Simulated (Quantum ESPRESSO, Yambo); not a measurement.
Two runs on CdF2 (Fm-3m).

The structure is cubic, space group Fm-3m (No. 225). The conventional cell has a = 5.388 Å, b = 5.388 Å, c = 5.388 Å, α = 90.00°, β = 90.00°, γ = 90.00°. Cd has 8 F at 2.33 Å nearest. F has 4 Cd at 2.33 Å nearest. Farther neighbours and most contacts between anions are not listed.

```xyz
3
Lattice="0.0000 2.6940 2.6940 2.6940 0.0000 2.6940 2.6940 2.6940 0.0000" Properties=species:S:1:pos:R:3 pbc="T T T"
Cd    0.0000    0.0000    0.0000
F     1.3470    1.3470    1.3470
F     4.0410    4.0410    4.0410
```

The cell and positions come from the Crystallography Open Database and are kept as given unless a step says otherwise.

The first (Yambo, G0W0 on PBE, norm-conserving files, 4×4×4 mesh, 205 bands, screening to 231.3 eV, Godby-Needs plasmon pole) moved the gap on the mesh from 3.12 eV to 5.39 eV.

Question: What gap does the second give (Yambo, one-shot COHSEX on PBE, norm-conserving files, 4×4×4 mesh, 205 bands, screening to 231.3 eV, static)?

7.28 eV, that is +1.88 eV from the first. The static limit lacks the factor Z and usually overshoots.

In the one-shot COHSEX run levels were corrected at 2 k points alone, so a gap called «on the mesh» is the least over those, and an edge elsewhere would be missed.

The 4×4×4 mesh is coarse for this cell, which bears on the long-range parts of exchange and screening.

Wall times in the study that this comes from, which may hold more runs than are used here (PBE, CdF2, 3 atoms, cutoff 94 Ry), all on 4 MPI ranks of Intel Xeon 6975P-C (Granite Rapids), shared host:

| program | run | k-mesh | bands | wall time |
| --- | --- | --- | --- | --- |
| Quantum ESPRESSO's pw.x | SCF | 6×6×6 | – | 6.1 s |
| Quantum ESPRESSO's pw.x | states at fixed density | 4×4×4 | 478 | 50 s |

Each time is that of one step. Some steps read the files of earlier runs, which need not all be listed here.

[Paths, hosts, dates, memory and timing lines, banners, echoed tables and standing remarks are left out of the program output.]

[Logs are printed without paths, hosts, clocks, repeated set-up lines and the standing remarks that a program may print on its own settings, such as how far it seeks lower states.]

[Runs of the session that timed out or met a known fault of the program may be left out.]

[Hosts, paths, dates, database ids (printed as entryN), source tags and the programs' standing remarks are cut or masked in the printed files.]

[This study's Quantum ESPRESSO runs used version 7.5.]
